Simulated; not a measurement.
# Cu_i (void) (0) in a 72-atom cell of AlN (P6_3mc)

Aim: the structure, spin and electronic states of Cu_i (void) in AlN (P6_3mc) with charge 0. The model is a cell of 72 host atoms with 1 Cu put in.

Calculated with an electronic-structure code; plane-wave PAW DFT, r2SCAN; relaxation and single points of a defect supercell.

## Step 1: The structure

The cell holds 73 atoms: 36 Al, 36 N and 1 Cu. Cell: a = 9.320 Å, b = 9.320 Å, c = 9.956 Å, α = 90.0°, β = 90.0°, γ = 120.0°. It derives from AlN (space group P6_3mc). Nearest the centre at fractional (0.667, 0.667, 0.345): Cu73 at 0.00 Å, Al65 at 2.03 Å, N67 at 2.03 Å, Al41 at 2.03 Å, N43 at 2.03 Å, N35 at 2.03 Å, Al33 at 2.03 Å, Al66 at 2.36 Å.

Structure file:

```xyz
73
Lattice="9.3196 0.0000 0.0000 -4.6598 8.0710 0.0000 0.0000 0.0000 9.9565" Properties=species:S:1:pos:R:3 pbc="T T T"
Al    1.5533    0.8968    2.4852
Al    0.0000    1.7936    4.9743
N     1.5533    0.8968    4.3848
N     0.0000    1.7936    1.8957
Al    1.5533    0.8968    7.4634
Al    0.0000    1.7936    9.9525
N     1.5533    0.8968    9.3631
N     0.0000    1.7936    6.8739
Al    0.0000    3.5871    2.4852
Al   -1.5533    4.4839    4.9743
N     0.0000    3.5871    4.3848
N    -1.5533    4.4839    1.8957
Al    0.0000    3.5871    7.4634
Al   -1.5533    4.4839    9.9525
N     0.0000    3.5871    9.3631
N    -1.5533    4.4839    6.8739
Al   -1.5533    6.2774    2.4852
Al   -3.1065    7.1742    4.9743
N    -1.5533    6.2774    4.3848
N    -3.1065    7.1742    1.8957
Al   -1.5533    6.2774    7.4634
Al   -3.1065    7.1742    9.9525
N    -1.5533    6.2774    9.3631
N    -3.1065    7.1742    6.8739
Al    4.6598    0.8968    2.4852
Al    3.1065    1.7936    4.9743
N     4.6598    0.8968    4.3848
N     3.1065    1.7936    1.8957
Al    4.6598    0.8968    7.4634
Al    3.1065    1.7936    9.9525
N     4.6598    0.8968    9.3631
N     3.1065    1.7936    6.8739
Al    3.1065    3.5871    2.4852
Al    1.5533    4.4839    4.9743
N     3.1065    3.5871    4.3848
N     1.5533    4.4839    1.8957
Al    3.1065    3.5871    7.4634
Al    1.5533    4.4839    9.9525
N     3.1065    3.5871    9.3631
N     1.5533    4.4839    6.8739
Al    1.5533    6.2774    2.4852
Al    0.0000    7.1742    4.9743
N     1.5533    6.2774    4.3848
N     0.0000    7.1742    1.8957
Al    1.5533    6.2774    7.4634
Al    0.0000    7.1742    9.9525
N     1.5533    6.2774    9.3631
N     0.0000    7.1742    6.8739
Al    7.7663    0.8968    2.4852
Al    6.2130    1.7936    4.9743
N     7.7663    0.8968    4.3848
N     6.2130    1.7936    1.8957
Al    7.7663    0.8968    7.4634
Al    6.2130    1.7936    9.9525
N     7.7663    0.8968    9.3631
N     6.2130    1.7936    6.8739
Al    6.2130    3.5871    2.4852
Al    4.6598    4.4839    4.9743
N     6.2130    3.5871    4.3848
N     4.6598    4.4839    1.8957
Al    6.2130    3.5871    7.4634
Al    4.6598    4.4839    9.9525
N     6.2130    3.5871    9.3631
N     4.6598    4.4839    6.8739
Al    4.6598    6.2774    2.4852
Al    3.1065    7.1742    4.9743
N     4.6598    6.2774    4.3848
N     3.1065    7.1742    1.8957
Al    4.6598    6.2774    7.4634
Al    3.1065    7.1742    9.9525
N     4.6598    6.2774    9.3631
N     3.1065    7.1742    6.8739
Cu    3.1065    5.3807    3.4350
```

Screening for the image-charge correction: ε∞ = (4.49, 4.49, 4.72), ε0 = (8.15, 8.15, 9.65), computed on the host (DFPT, PBEsol, on the r2SCAN cell), and a cell off the functional's own equilibrium shifts the ionic part.

The cell's shortest repeat is 9.3 Å.

The run is spin-polarised, with the moment locked to 1 μB.

## Step 2: Relaxation, r2SCAN

Random displacements of about 0.05 Å break the site symmetry at the start, so that the relaxation can reach a distorted minimum if there is one. Forces are taken at one point at (¼, ¼, ¼). The electron count is odd, so at least one spin is unpaired; this run locks the moment at 1 μB.

File q0_M1.relax/input.yaml:

```yaml
crystal:
  lattice:
    - [3.10652185, 3.0e-08, 0.0]
    - [-1.55326095, 2.69032682, 0.0]
    - [0.0, 0.0, 4.97823886]
  atoms:
    - { symbol: Al, position: [0.66666667, 0.33333333, 0.49920333] }
    - { symbol: Al, position: [0.33333333, 0.66666667, 0.99920333] }
    - { symbol: "N", position: [0.66666667, 0.33333333, 0.88079667] }
    - { symbol: "N", position: [0.33333333, 0.66666667, 0.38079667] }
  supercell: [3, 3, 2]
  defects:
    - { interstitial: { symbol: Cu, position: [0.666667, 0.666667, 0.345] } }
basis:
  ecutwfc: 500
  xc_grid: 2
hamiltonian:
  xc: r2scan
  pseudopotentials: { kind: paw, paw: { folder: soft_1 } }
kpoints:
  mp_grid: { grid: [1, 1, 1], shift: [0.25, 0.25, 0.25] }
magnetization:
  spin_polarized: true
  initial_magnetization: 1
  spin_locking: { lock_magnetization: hard }
scf:
  occupations: { method: fixed }
  max_iter: 60
output:
  forces: true
  charged_corrections: { epsilon: [4.49, 4.49, 4.72], static_epsilon: [8.15, 8.15, 9.65] }
relax:
  f_tol: 0.02
  max_steps: 80
  random_displacement: { amplitude: 0.05, seed: 4346 }
checkpoint:
  write: "../q0_M1.relax.run"
  compress: false
  write_wavefunctions: true
  write_every: 100000
```

Started as:

```
dft run input.yaml --threads 4 --pin off --max-ram 7536MiB --backend cpu --events-out ev --progress --plain --runs-dir out
```

Numbers of over 12 decimals in the logs are rounded to 6 here.

The program printed:

```text
[... repeated set-up lines and file paths are left out, and long positions are rounded to six places ...]
Warning: This run holds its total moment fixed (magnetization.spin_locking.lock_magnetization: hard) and mixes its density by anderson or broyden (scf.mixing.algorithm, typed or taken by auto). [...]
Engine: dft, aarch64-unknown-linux-gnu
Pseudopotentials: kind: paw
Pseudopotential: Al, paw, valence charge 3, recommended cutoff 500 eV (meta_gga), soft_1/Al.paw
Pseudopotential: N, paw, valence charge 5, recommended cutoff 500 eV (meta_gga), soft_1/N.paw
Pseudopotential: Cu, paw, valence charge 19, recommended cutoff 500 eV (meta_gga), soft_1/Cu.paw
Functional definition: r2SCAN
  parameter k0 = 0.174
  parameter k1 = 0.065
  parameter a1 = 4.9479
  exchange = r2scan_x(k0 = k0, k1 = k1, a1 = a1)
  correlation = r2scan_c
Crystal: 73 atoms, lattice volume = 748.907 Å³
Basis set: ecut = 500 eV, 18913 PW (Γ), exchange–correlation on 144×144×150 points (8 copies of the dense FFT grid, shifted against one another)
Bands: 227, of which v1, the nominal top of the filled ones, is band 154 counted from 1 (153 counted from 0)
Symmetry: 1 space group operations
k-points: 1
Non-local potential: Al, projectors of the file, l = 0: 2, l = 1: 2, l = 2: 1
Non-local potential: N, projectors of the file, l = 0: 2, l = 1: 2, l = 2: 1
Non-local potential: Cu, projectors of the file, l = 0: 3, l = 1: 2, l = 2: 3, l = 3: 1
PAW form: soft (Blöchl's): semilocal exchange-correlation on the pseudo side does not see the compensation charge
PAW frozen core: Al, regenerated for the run's functional (the file was generated under x = pbe(κ = 0.804, μ = 0.219515), c = pbe(β = 0.066725))
PAW frozen core: N, regenerated for the run's functional (the file was generated under x = pbe(κ = 0.804, μ = 0.219515), c = pbe(β = 0.066725))
PAW frozen core: Cu, regenerated for the run's functional (the file was generated under x = pbe(κ = 0.804, μ = 0.219515), c = pbe(β = 0.066725))
PAW one-centre angular grid: Al, 302 points (default); XC on 160 Gauss nodes
PAW one-centre angular grid: N, 302 points (default); XC on 160 Gauss nodes
PAW one-centre angular grid: Cu, 590 points (default); XC on 160 Gauss nodes
Initial density: superposition of atomic densities (chi_scale 0.1, normalization cell, long waves kept (reshape's long-wave potential 0.42 eV rms))
Starting moments: Σ|m| = 1 μB on 73 of 73 sites
Initial wavefunctions: pseudopotential atomic-orbital guess
Functional: x = r2scan, c = r2scan; τ floored in thin density (d = 2e-4 eV/Å³)
SCF iter   1: F=—  HF=-40085.248476 eV  |F-HF|=—  |Δ(HF+E_count)|=         —  Δρ=6.97e-2 (↑6.97e-2 ↓6.86e-2)  dr2=1.77e2  dr2_τ=4.79e0  dr2_m=1.07e-1  M=1.000 μB ∫|m|=1.012 μB  β_m=1.20  ethr=3.10e-3  ⟨swp⟩=5.0  Hψ=1458  notcnv=0  defer=142
preconditioner: auto → Resta (q_TF=auto, 2.351 Å⁻¹)  ε∞=3.4  [insulator: Δε(μ)=1.470 eV  Ē_g=15.302 eV  n_scr=162 (ndim 8)  ℏωp=23.5 eV  f_vac=0.000  ε∞_Penn≈3.4]
spin=Collinear: Resta preconditioning applied to the charge; magnetization (m = ρ↑ − ρ↓) channel mixes plain (no charge-response kernel on spin).
SCF iter   2: F=—  HF=-40050.487935 eV  |F-HF|=—  |Δ(HF+E_count)|=    3.48e1  Δρ=3.55e-2 (↑3.50e-2 ↓3.55e-2)  dr2=4.94e1  dr2_τ=3.62e-1  dr2_m=1.59e-2  M=1.000 μB ∫|m|=1.119 μB  β_m=1.20  ethr=3.10e-3  ⟨swp⟩=3.0  Hψ=791  notcnv=0  defer=142  κ⁻¹=1.0e0(r=1)
SCF iter   3: F=—  HF=-40044.979199 eV  |F-HF|=—  |Δ(HF+E_count)|=    5.51e0  Δρ=1.77e-2 (↑1.76e-2 ↓1.77e-2)  dr2=6.12e0  dr2_τ=6.46e-2  dr2_m=8.36e-3  M=1.000 μB ∫|m|=1.186 μB  β_m=1.20  ethr=3.10e-3  ⟨swp⟩=3.0  Hψ=715  notcnv=0  defer=140  κ⁻¹=6.4e-2(r=2)
SCF iter   4: F=—  HF=-40045.704726 eV  |F-HF|=—  |Δ(HF+E_count)|=   7.26e-1  Δρ=1.18e-2 (↑1.18e-2 ↓1.17e-2)  dr2=2.07e0  dr2_τ=2.98e-2  dr2_m=2.34e-3  M=1.000 μB ∫|m|=1.140 μB  β_m=1.20  ethr=1.99e-3  ⟨swp⟩=2.0  Hψ=485  notcnv=0  defer=137  κ⁻¹=6.8e-3(r=3)
SCF iter   5: F=—  HF=-40045.974909 eV  |F-HF|=—  |Δ(HF+E_count)|=   2.70e-1  Δρ=3.08e-3 (↑2.63e-3 ↓3.08e-3)  dr2=2.67e-1  dr2_τ=2.24e-3  dr2_m=2.34e-3  M=1.000 μB ∫|m|=1.127 μB  β_m=1.20  ethr=6.74e-4  ⟨swp⟩=3.0  Hψ=553  notcnv=0  defer=142  κ⁻¹=1.3e-3(r=4)
SCF iter   6: F=—  HF=-40045.970573 eV  |F-HF|=—  |Δ(HF+E_count)|=   4.34e-3  Δρ=1.99e-3 (↑1.82e-3 ↓1.99e-3)  dr2=1.37e-1  dr2_τ=7.27e-4  dr2_m=5.02e-4  M=1.000 μB ∫|m|=1.116 μB  β_m=1.20  ethr=8.71e-5  ⟨swp⟩=2.0  Hψ=475  notcnv=0  defer=143  κ⁻¹=2.2e-4(r=5)
SCF iter   7: F=—  HF=-40045.960394 eV  |F-HF|=—  |Δ(HF+E_count)|=   1.02e-2  Δρ=7.37e-4 (↑7.37e-4 ↓6.19e-4)  dr2=1.05e-2  dr2_τ=1.72e-4  dr2_m=8.82e-4  M=1.000 μB ∫|m|=1.112 μB  β_m=1.20  ethr=4.46e-5  ⟨swp⟩=3.5  Hψ=554  notcnv=0  defer=143  κ⁻¹=3.0e-5(r=6)
SCF iter   8: F=—  HF=-40045.967103 eV  |F-HF|=—  |Δ(HF+E_count)|=   6.71e-3  Δρ=7.51e-4 (↑7.51e-4 ↓4.69e-4)  dr2=1.20e-2  dr2_τ=1.18e-4  dr2_m=6.30e-4  M=1.000 μB ∫|m|=1.115 μB  β_m=1.20  ethr=3.43e-6  ⟨swp⟩=3.5  Hψ=700  notcnv=0  defer=143  κ⁻¹=7.8e-6(r=7)
SCF iter   9: F=—  HF=-40045.969003 eV  |F-HF|=—  |Δ(HF+E_count)|=   1.90e-3  Δρ=6.32e-4 (↑6.32e-4 ↓4.52e-4)  dr2=8.32e-3  dr2_τ=7.69e-5  dr2_m=2.86e-4  M=1.000 μB ∫|m|=1.115 μB  β_m=1.20  ethr=3.43e-6  ⟨swp⟩=3.0  Hψ=587  notcnv=0  defer=143  κ⁻¹=2.4e-6(r=8)
SCF iter  10: F=—  HF=-40045.969504 eV  |F-HF|=—  |Δ(HF+E_count)|=   5.00e-4  Δρ=2.39e-4 (↑2.28e-4 ↓2.39e-4)  dr2=8.75e-4  dr2_τ=1.57e-5  dr2_m=2.09e-5  M=1.000 μB ∫|m|=1.117 μB  β_m=1.20  ethr=2.71e-6  ⟨swp⟩=3.0  Hψ=704  notcnv=0  defer=143  κ⁻¹=1.8e-6(r=8)
SCF iter  11: F=—  HF=-40045.969703 eV  |F-HF|=—  |Δ(HF+E_count)|=   1.99e-4  Δρ=1.23e-4 (↑1.23e-4 ↓1.21e-4)  dr2=3.02e-4  dr2_τ=4.00e-6  dr2_m=9.99e-6  M=1.000 μB ∫|m|=1.118 μB  β_m=1.20  ethr=2.85e-7  ⟨swp⟩=2.5  Hψ=691  notcnv=0  defer=143  κ⁻¹=1.8e-5(r=8)
SCF iter  12: F=—  HF=-40045.969863 eV  |F-HF|=—  |Δ(HF+E_count)|=   1.60e-4  Δρ=9.01e-5 (↑9.01e-5 ↓7.81e-5)  dr2=1.31e-4  dr2_τ=7.31e-7  dr2_m=2.90e-6  M=1.000 μB ∫|m|=1.118 μB  β_m=1.20  ethr=9.85e-8  ⟨swp⟩=2.0  Hψ=620  notcnv=0  defer=143  κ⁻¹=1.4e-5(r=8)
SCF iter  13: F=—  HF=-40045.969869 eV  |F-HF|=—  |Δ(HF+E_count)|=   6.66e-6  Δρ=5.02e-5 (↑5.02e-5 ↓4.18e-5)  dr2=4.51e-5  dr2_τ=3.40e-7  dr2_m=1.42e-6  M=1.000 μB ∫|m|=1.117 μB  β_m=1.20  ethr=4.28e-8  ⟨swp⟩=2.0  Hψ=617  notcnv=0  defer=143  κ⁻¹=3.4e-5(r=8)
SCF iter  14: F=—  HF=-40045.969871 eV  |F-HF|=—  |Δ(HF+E_count)|=   1.69e-6  Δρ=2.06e-5 (↑2.06e-5 ↓1.42e-5)  dr2=9.45e-6  dr2_τ=1.04e-7  dr2_m=4.73e-7  M=1.000 μB ∫|m|=1.117 μB  β_m=1.20  ethr=3.26e-9  ⟨swp⟩=2.5  Hψ=1237  notcnv=0  κ⁻¹=1.7e-5(r=8)
SCF iter  15: F=—  HF=-40045.969871 eV  |F-HF|=—  |Δ(HF+E_count)|=   2.58e-7  Δρ=6.66e-6 (↑6.34e-6 ↓6.66e-6)  dr2=7.32e-7  dr2_τ=1.03e-8  dr2_m=3.25e-8  M=1.000 μB ∫|m|=1.117 μB  β_m=1.20  ethr=3.08e-9  ⟨swp⟩=3.5  Hψ=1073  notcnv=0  κ⁻¹=7.1e-5(r=8)
SCF iter  16: F=-40045.969871 eV  HF=-40045.969871 eV  |F-HF|=3.89e-7  |Δ(HF+E_count)|=   8.81e-8  Δρ=5.54e-6 (↑5.54e-6 ↓5.30e-6)  dr2=4.29e-7  dr2_τ=2.56e-9  dr2_m=9.33e-9  M=1.000 μB ∫|m|=1.117 μB  ethr=2.39e-10  ⟨swp⟩=3.0  Hψ=996  notcnv=0
SCF 1 converged in 16 iterations: F = -40045.969871 eV  dr2 = 4.29e-7
  greatest PAW one-centre occupation: 1.002 electrons in one spin orbital (limit 2), on the Cu atom at site 72 (counted from 0), in its partial waves of l = 0
relax step   1: F+E_penalty+E_count = -40045.96987105 eV  Δ(F+E_penalty+E_count) = +0.000e0 eV  max|allowed force component| = 4.170e0 eV/Å  Δτ_max = 0.0000 Å  (16 SCF iters, dr2 threshold 1.00e-5 eV, accepted)
[... the SCF cycles and remarks between the steps are left out from here to the last step ...]
relax step   2: F+E_penalty+E_count = -40048.50050303 eV  Δ(F+E_penalty+E_count) = -2.531e0 eV  max|allowed force component| = 2.934e0 eV/Å  Δτ_max = 0.0743 Å  (8 SCF iters, dr2 threshold 1.00e-4 eV, accepted)
relax step   3: F+E_penalty+E_count = -40050.01939029 eV  Δ(F+E_penalty+E_count) = -1.519e0 eV  max|allowed force component| = 1.645e0 eV/Å  Δτ_max = 0.1752 Å  (8 SCF iters, dr2 threshold 1.00e-4 eV, accepted)
relax step   4: F+E_penalty+E_count = -40050.30782535 eV  Δ(F+E_penalty+E_count) = -2.884e-1 eV  max|allowed force component| = 2.776e-1 eV/Å  Δτ_max = 0.2000 Å  (8 SCF iters, dr2 threshold 1.00e-4 eV, accepted)
relax step   5: F+E_penalty+E_count = -40050.26144260 eV  Δ(F+E_penalty+E_count) = +4.638e-2 eV  max|allowed force component| = 4.802e-1 eV/Å  Δτ_max = 0.0675 Å  (8 SCF iters, dr2 threshold 4.82e-6 eV, rejected (line search))
relax step   6: F+E_penalty+E_count = -40050.32676204 eV  Δ(F+E_penalty+E_count) = -1.894e-2 eV  max|allowed force component| = 8.153e-2 eV/Å  Δτ_max = 0.0244 Å  (11 SCF iters, accepted)
relax step   7: F+E_penalty+E_count = -40050.32830448 eV  Δ(F+E_penalty+E_count) = -1.542e-3 eV  max|allowed force component| = 1.426e-2 eV/Å  Δτ_max = 0.0056 Å  (7 SCF iters, dr2 threshold 4.15e-7 eV, accepted)
iter 1 solved again at ethr=2.73e-11 eV; its pass at ethr=3.10e-3 eV (dr2=8.37e-8 eV) is discarded
SCF iter   1: F=—  HF=-40050.328304 eV  |F-HF|=—  |Δ(HF+E_count)|=         —  Δρ=2.22e-6 (↑2.14e-6 ↓2.22e-6)  dr2=8.36e-8  dr2_τ=1.00e-9  dr2_m=8.61e-10  M=1.000 μB ∫|m|=1.161 μB  β_m=1.20  ethr=2.73e-11  ⟨swp⟩=1.0  Hψ=1044  notcnv=0  defer=130
SCF iter   2: F=-40050.328304 eV  HF=-40050.328304 eV  |F-HF|=4.04e-8  |Δ(HF+E_count)|=   3.39e-8  Δρ=1.59e-6 (↑1.58e-6 ↓1.59e-6)  dr2=4.34e-8  dr2_τ=5.37e-10  dr2_m=3.45e-11  M=1.000 μB ∫|m|=1.161 μB  ethr=2.72e-11  ⟨swp⟩=2.0  Hψ=1054  notcnv=0
SCF 8 converged in 2 iterations: F = -40050.328304 eV  dr2 = 4.34e-8
relax step   8: F+E_penalty+E_count = -40050.32830449 eV  Δ(F+E_penalty+E_count) = -1.276e-8 eV  max|allowed force component| = 1.431e-2 eV/Å  Δτ_max = 0.0000 Å  (2 SCF iters, accepted)
NSCF: frozen V_eff on 1 k-points
the band table was solved once a step of the walk had ended and its energy, with any forces and stress, was formed, with the checks that follow a solve (2404 applications of the Hamiltonian). They found nothing against the state; [...]
iter 1 solved again at ethr=1.42e-11 eV; its pass at ethr=3.10e-3 eV (dr2=4.35e-8 eV) is discarded
SCF iter   1: F=—  HF=-40050.328304 eV  |F-HF|=—  |Δ(HF+E_count)|=         —  Δρ=1.59e-6 (↑1.57e-6 ↓1.59e-6)  dr2=4.34e-8  dr2_τ=5.37e-10  dr2_m=3.45e-11  M=1.000 μB ∫|m|=1.161 μB  β_m=1.20  ethr=1.42e-11  ⟨swp⟩=1.0  Hψ=1268  notcnv=0
SCF iter   2: F=-40050.328304 eV  HF=-40050.328304 eV  |F-HF|=2.57e-8  |Δ(HF+E_count)|=   1.90e-8  Δρ=1.20e-6 (↑1.19e-6 ↓1.20e-6)  dr2=2.50e-8  dr2_τ=3.02e-10  dr2_m=1.88e-12  M=1.000 μB ∫|m|=1.161 μB  ethr=1.41e-11  ⟨swp⟩=2.5  Hψ=770  notcnv=0
SCF 9 converged in 2 iterations: F = -40050.328304 eV  dr2 = 2.50e-8
NSCF: frozen V_eff on 1 k-points
the band table was solved once a step of the walk had ended and its energy, with any forces and stress, was formed, with the checks that follow a solve (1631 applications of the Hamiltonian). They found nothing against the state; [...]
SCF converged after 2 iterations
Stability not checked: this state was not tested for a lower state beside it, because the mixer in use, unlike msr1, does not test its closes by its own steps (another_mixer; see scf.mixing.algorithm and scf.lower_state_search)
Magnetization: 1.0000 μB (154.0000 up, 153.0000 down)
Absolute magnetization: 1.1947 μB (∫|ρ↑−ρ↓|, with the PAW one-centre terms)
Spin contamination: 0.0061 ħ² per cell (⟨S²⟩ above its minimum at these occupations)
Per-site moments (μB) at R_I (Å): [(0.000147186, 0.776890), (1.671887935926285e-5, 0.775073), (-0.000401199, 0.774651), [... 70 left out ...]
Free energy (F): -40050.328304 eV
Harris-Foulkes:  -40050.328304 eV  (|F-HF|=2.57e-8)
Internal energy: -40050.328304 eV  (E = F + TS)
E sigma→0 (E₀):  -40050.328304 eV
Fermi energy:    11.147523 (↑ 11.147523, ↓ 7.690452) eV
--- Per-component energies (eV) ---
  E_band       = -49.095940
  E_kinetic    = 5963.835171
  E_local      = -15495.792331  (includes V_loc(G=0)·N_el)
  E_nonlocal   = 2476.596873
  E_hartree    = 6401.135874
  E_xc         = -3537.171029
  E_vxc        = -4347.521649  (∫ρ·V_xc dr)
  E_paw        = -23616.982310  (= ΣΔE_a)
  E_vpaw       = -1681.954986  (= ΣTr[D̂ρ^β])
  E_aug_tail   = 0.000828  (compensation charges beyond the density's cutoff)
  E_vtau       = 233.468987  (kinetic-family band-sum trace: ∫τ·v_τ [+ j·A + Jᵃ·Aᵃ] dr)
  E_ewald      = -12238.422049
  E_core_change = -3.529331  (= ΣΔE_core)
  E_smearing   = -0.000000  (= −TS)
  E_closure    = 0.000000  (closes the sum)
  Σ components = -40050.328304   (vs F -40050.328304, Δ=0.00e0)
--- Forces (eV/Å), atoms counted from 1 ---
  atom   1  Al    -0.00192493    -0.00104886    -0.00176938
  atom   2  Al    -0.00005965    -0.00149484     0.00129550
  [... 30 atoms left out ...]
  atom  33  Al     0.00284636     0.00146400     0.00407532
  [... 1 atom left out ...]
  atom  35  N      0.00577041    -0.00622687    -0.00108093
  [... 5 atoms left out ...]
  atom  41  Al     0.00552314    -0.00119402     0.00500613
  [... 1 atom left out ...]
  atom  43  N     -0.01276607     0.00416610    -0.00270595
  [... 16 atoms left out ...]
  atom  60  N     -0.00828658     0.00227719    -0.00777067
  [... 4 atoms left out ...]
  atom  65  Al    -0.00164473    -0.00269954     0.00388262
  atom  66  Al     0.00058925     0.00080599    -0.00224597
  atom  67  N      0.00597618    -0.00485293    -0.00010284
  atom  68  N     -0.00841120    -0.00382631    -0.00667772
  [... 4 atoms left out ...]
  atom  73  Cu     0.00681191     0.00113620    -0.01497888
  max |Σ_I F_I| component: 4.49e-2 eV/Å
--- Band table (eV) ---
  k-point 0 ↑: bands = ["-107.6313", "-63.5337", "-63.4783", "-63.4760", [... 219 left out ...] "18.1099", "18.1449", "18.4678", "18.5644"]
  k-point 0 ↓: bands = ["-107.6766", "-63.5358", "-63.5333", "-63.5325", [... 219 left out ...] "18.1379", "18.1670", "18.6025", "18.6608"]
--- Relaxed structure (8 steps of the walk, 7 accepted, 0 SCFs on fresh bases) ---
  F+E_penalty+E_count = -40050.32830449 eV   max|allowed force component| = 1.431e-2 eV/Å
  atoms:
    - { symbol: Al, position: [0.222446, 0.111324, 0.249134] }
    - { symbol: Al, position: [0.111626, 0.222084, 0.498492] }
    [... 30 atoms left out ...]
    - { symbol: Al, position: [0.557425, 0.448581, 0.241537] }
    [... 1 atom left out ...]
    - { symbol: N, position: [0.550154, 0.436111, 0.448143] }
    [... 5 atoms left out ...]
    - { symbol: Al, position: [0.557568, 0.775997, 0.241469] }
    [... 1 atom left out ...]
    - { symbol: N, position: [0.551273, 0.782267, 0.448077] }
    [... 16 atoms left out ...]
    - { symbol: N, position: [0.782826, 0.551141, 0.180351] }
    [... 4 atoms left out ...]
    - { symbol: Al, position: [0.885177, 0.776365, 0.241598] }
    - { symbol: Al, position: [0.785277, 0.903936, 0.509383] }
    - { symbol: N, position: [0.897604, 0.783668, 0.448139] }
    - { symbol: N, position: [0.782855, 0.898765, 0.180275] }
    [... 4 atoms left out ...]
    - { symbol: Cu, position: [0.666775, 0.666868, 0.390243] }
```

Elapsed: 4.7 min, on 4 threads of Arm Neoverse V1, shared host; peak memory 2.8 GiB; 18 min of CPU time.

The steps of the relaxation:

| step | energy less that of the first step (eV) | largest force component (eV/Å) |
| --- | --- | --- |
| 1 | 0.0000 | 4.1699 |
| 2 | -2.5306 | 2.9340 |
| 3 | -4.0495 | 1.6448 |
| 4 | -4.3380 | 0.2776 |
| 5 | -4.2916 | 0.4802 |
| 6 | -4.3569 | 0.0815 |
| 7 | -4.3584 | 0.0143 |
| 8 | -4.3584 | 0.0143 |

Relaxation step 5 was tried and not accepted.

The atoms that moved most (Å, from the sites as typed, ahead of the random displacement, the mean shift of all atoms taken out):

| atom | dx | dy | dz | length |
| --- | --- | --- | --- | --- |
| Cu73 | 0.001 | -0.001 | 0.447 | 0.447 |
| Al34 | -0.102 | -0.061 | 0.094 | 0.152 |
| Al66 | 0.001 | 0.119 | 0.094 | 0.152 |
| Al58 | 0.098 | -0.057 | 0.094 | 0.147 |
| N36 | -0.065 | -0.042 | -0.104 | 0.130 |
| N60 | 0.069 | -0.038 | -0.103 | 0.130 |
| N68 | 0.003 | 0.077 | -0.104 | 0.129 |
| N67 | 0.055 | 0.045 | 0.074 | 0.102 |

The largest force component ends at 0.0143 eV/Å, within the tolerance of 0.02 eV/Å. The energy fell by 4.36 eV, counted from the randomly displaced start.

Neighbours of Cu73 at the end:

```csv
atom,distance (Å)
N35,1.950
N67,1.950
N43,1.951
Al58,2.244
Al34,2.251
Al66,2.251
Al33,2.301
Al65,2.302
Al41,2.302
```

(Part 1 of 2 ends here.)

[Logs are printed without paths, hosts, clocks, repeated set-up lines and the standing remarks that a program may print on its own settings, such as how far it seeks lower states.]

[Hosts, paths, dates, database ids (printed as entryN), source tags and the programs' standing remarks are cut or masked in the printed files.]

[A defect's name tells the site on which it was built; relaxed atoms can leave that site.]

[For some hosts the program warned that the k-mesh of the response run may be too coarse for force constants and the static dielectric constant; such warnings are not shown here.]
